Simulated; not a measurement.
## GaCuSe2 (I-42d): how G0W0 depends on its starting point

One-shot GW is not self-consistent; how far does the start matter for GaCuSe2 (I-42d)?

Main program and level: unnamed code; G0W0 on several functionals, plane waves, PAW.

Report form: the programs' logs are mostly left out.

In doubt: one-shot GW on d or f shells is unsure, so the values of those runs are not to be relied on; masses and optical values from hybrid runs of this build are listed as unsure (step 4), which bears on the screening that GW takes from such a start.

## 1. The structure

Symmetry: I-42d, No. 122, tetragonal system. Conventional cell: a = 5.619 Å, b = 5.619 Å, c = 11.026 Å, α = 90.00°, β = 90.00°, γ = 90.00°. Nearest to Ga lie 4 Se at 2.42 Å. Nearest to Cu lie 4 Se at 2.42 Å. Nearest to Se lie 2 Ga at 2.42 Å and 2 Cu at 2.42 Å. Farther neighbours and most contacts between anions are not listed.

The cell and positions come from the Crystallography Open Database and are kept as given unless a step says otherwise.

## 2. G0W0 on PBEsol

Now the one-shot GW correction: screening in the RPA, then the self-energy of the levels asked for. This step takes PAW set soft_1 files.

This step: G0W0 on PBEsol, plane waves, PAW; PAW set soft_1.

Input file input.yaml:

```yaml
crystal:
  lattice:
    - [-2.80955, 2.80955, 5.513]
    - [2.80955, -2.80955, 5.513]
    - [2.80955, 2.80955, -5.513]
  atoms:
    - { symbol: Ga, position: [0.5, 0.5, 0.0] }
    - { symbol: Ga, position: [0.25, 0.75, 0.5] }
    - { symbol: Cu, position: [0.0, 0.0, 0.0] }
    - { symbol: Cu, position: [0.75, 0.25, 0.5] }
    - { symbol: Se, position: [0.375, 0.37562, 0.50062] }
    - { symbol: Se, position: [0.62438, 0.125, 0.99938] }
    - { symbol: Se, position: [0.875, 0.87438, 0.49938] }
    - { symbol: Se, position: [0.12562, 0.625, 0.00062] }
kpoints:
  mp_grid: { grid: [4, 4, 4] }
hamiltonian:
  xc: pbesol
  pseudopotentials: { kind: paw, paw: { folder: soft_1 }, xc_functional: pbe }
scf:
  occupations: { method: fixed }
gw:
  n_empty_bands: 443
  ecut_chi: 108
  qp_bands: [v2, c2]
  qp_kpoints: band_edges
  screening: { model: contour_deformation }
```

The run is started by

```sh
dft run input.yaml --threads 3 --pin off --max-ram 92160MiB --backend cuda --events-out ev --progress --plain --runs-dir out --devices 1 --max-vram 13GiB
```

It took 59 s on 1 × NVIDIA H100 80GB HBM3 (shared by 6 runs) with 3 threads of AMD EPYC 7R13 (Zen 3), shared host; peak memory 2.2 GiB.

Numbers from this step:

- bands summed: 507
- RPA ε∞ on this mesh (eigenvalues): 82.83, 82.83, 419.5
- plane waves in the screening matrix: 445
- q-points in the mesh: 64
- G0W0 gap on the mesh: 0.7762 eV
- k of the valence top: 0, 0, 0
- k of the conduction bottom: 0, 0, 0
- starting gap on the mesh: 0.1574 eV
- Z at the valence top: 0.6689
- Z at the conduction bottom: 0.7288
- least direct G0W0 gap on the computed points: 0.7762 eV

The gap on the mesh goes from 0.16 eV to 0.78 eV, a correction of +0.62 eV. Between the two edge states, bare exchange in place of the xc potential would open the gap by 8.64 eV, and correlation takes back 8.02 eV.

## 3. G0W0 on PBE

One-shot GW remembers its start. Another functional's orbitals and levels show by how much.

This step: G0W0 on PBE, plane waves, PAW; PAW set soft_1.

input.yaml: that of step 2 with these lines changed.

```diff
@@ -17,4 +17,4 @@
 hamiltonian:
-  xc: pbesol
-  pseudopotentials: { kind: paw, paw: { folder: soft_1 }, xc_functional: pbe }
+  xc: pbe
+  pseudopotentials: { kind: paw, paw: { folder: soft_1 } }
 scf:
```

Elapsed: 51 s, on 1 × NVIDIA H100 80GB HBM3 (shared by 6 runs) with 3 threads; peak memory 2.2 GiB.

This step gave:

| Item | Value |
| --- | --- |
| bands summed | 507 |
| RPA ε∞ on this mesh (eigenvalues) | 45.69, 45.69, 136.1 |
| plane waves in the screening matrix | 445 |
| q-points in the mesh | 64 |
| G0W0 gap on the mesh | 0.7720 eV |
| k of the valence top | 0, 0, 0 |
| k of the conduction bottom | 0, 0, 0 |
| starting gap on the mesh | 0.2316 eV |
| Z at the valence top | 0.6664 |
| Z at the conduction bottom | 0.7271 |
| least direct G0W0 gap on the computed points | 0.7720 eV |

Against the run with 4×4×4 mesh, 443 empty bands, screening to 108 eV, PAW set soft_1 files on PBEsol, the gap moves by −0.004 eV, while the start moved by +0.07 eV.

## 4. G0W0 on HSE06

This step: G0W0 on HSE06, plane waves, PAW; PAW set soft_1.

input.yaml: that of step 3 with these lines changed.

```diff
@@ -17,3 +17,3 @@
 hamiltonian:
-  xc: pbe
+  xc: hse06
   pseudopotentials: { kind: paw, paw: { folder: soft_1 } }
```

It took 2.8 min on 1 × NVIDIA H100 80GB HBM3 (shared by 6 runs) with 3 threads; peak memory 2.9 GiB.

Numbers from this step:

```yaml
bands_summed: 507
rpa_eps_infinity_on_this_mesh_eigenvalues: 6.953, 6.953, 7.112
plane_waves_in_the_screening_matrix: 445
g0w0_gap_on_the_mesh: 1.434 eV
k_of_the_valence_top: 0, 0, 0
k_of_the_conduction_bottom: 0, 0, 0
starting_gap_on_the_mesh: 1.430 eV
least_direct_g0w0_gap_on_the_computed_points: 1.434 eV
```

Against the run with 4×4×4 mesh, 443 empty bands, screening to 108 eV, PAW set soft_1 files on PBE, the gap moves by +0.66 eV, while the start moved by +1.20 eV.

## 5. The starts together

All on the 4×4×4 mesh with 443 empty bands and screening to 108 eV. Times are wall times on 1 × NVIDIA H100 80GB HBM3 (shared by 6 runs) with 3 threads of AMD EPYC 7R13 (Zen 3), shared host, good to a factor of about two.

| start | starting gap (eV) | shift (eV) | G0W0 gap (eV) | RPA ε∞ (harmonic mean) | Z (valence, conduction) | time |
| --- | --- | --- | --- | --- | --- | --- |
| PBEsol | 0.16 | +0.62 | 0.78 | 113.08 | 0.67, 0.73 | 59 s |
| PBE | 0.23 | +0.54 | 0.77 | 58.69 | 0.67, 0.73 | 51 s |
| HSE06 | 1.43 | +0.004 | 1.43 | 7.01 | 0.76, 0.81 | 2.8 min |

The parts of the quasiparticle energy at the two band edges (eV; QP = start + Σx + Σc − Vxc):

| run | edge | start | Σx | Σc | Vxc | Z | QP |
| --- | --- | --- | --- | --- | --- | --- | --- |
| PBEsol | valence top | 8.38 | -31.40 | 4.53 | -26.60 | 0.67 | 8.12 |
| PBEsol | conduction bottom | 8.54 | -11.19 | -3.49 | -15.03 | 0.73 | 8.89 |
| PBE | valence top | 8.54 | -31.69 | 4.64 | -26.75 | 0.67 | 8.24 |
| PBE | conduction bottom | 8.77 | -11.19 | -3.46 | -14.89 | 0.73 | 9.01 |
| HSE06 | valence top | 7.76 | -28.71 | 3.47 | -25.43 | 0.76 | 7.96 |
| HSE06 | conduction bottom | 9.19 | -10.41 | -3.50 | -14.11 | 0.81 | 9.39 |

For a hybrid start, Vxc holds its share of exact exchange.

## 6. What came out

| Property | Result |
| --- | --- |
| G0W0@PBEsol | 0.78 eV (start 0.16 eV) |
| G0W0@PBE | 0.77 eV (start 0.23 eV) |
| G0W0@HSE06 | 1.43 eV (start 1.43 eV) |
| known limits | not at the basis limit; mesh may overstate the screening; screening runs away on this mesh; d shell near the gap, gap tends to lie low; no spin-orbit coupling; coarse k mesh |

What this shows: The starting gaps span 1.27 eV and the G0W0 gaps 0.66 eV. Between PBEsol and HSE06, 0.66 eV of the 1.27 eV survives, 52 %. The smallest correction, +0.004 eV, is on HSE06, the start nearest to reproducing itself. Bands and cutoff are finite, so the gap is not at the basis limit. The miss can reach some tenths of an eV and take either sign; the mesh is an error of its own. The 4×4×4 mesh is coarse for this cell (its supercell is 27 Å along the shortest edge). The RPA ε∞ on it, from the PBEsol start, is 82.83 and 419.54; such meshes misread the long-range screening, most where the gap is narrow. For the PBE start: The RPA ε∞ on this mesh reaches over 25; with a narrow direct gap a coarse mesh can overstate it, and the correction is then too small. For the PBEsol start: On this mesh the RPA ε∞ passes 90, more than nearly any semiconductor shows; a coarse mesh does this where one point with a narrow direct gap carries much weight. The screening is then too strong, and the G0W0 gap should not be taken as the material's. A d shell, filled or nearly so, lies near the gap. One-shot GW converges very slowly in bands there, not always from below, and on a semilocal start the gap tends to come out low; starts rich in exact exchange can overshoot instead. The many-body steps are scalar-relativistic: spin-orbit coupling is not in them.

[Paths, hosts, dates, memory and timing lines, banners, echoed tables and standing remarks are left out of the program output.]

[Logs are printed without paths, hosts, clocks, repeated set-up lines and the standing remarks that a program may print on its own settings, such as how far it seeks lower states.]

[Runs of the session that timed out or met a known fault of the program may be left out.]

[Cells called generated may have been cut or substituted from an entry of the Crystallography Open Database or the Materials Project.]

[Hosts, paths, dates, database ids (printed as entryN), source tags and the programs' standing remarks are cut or masked in the printed files.]
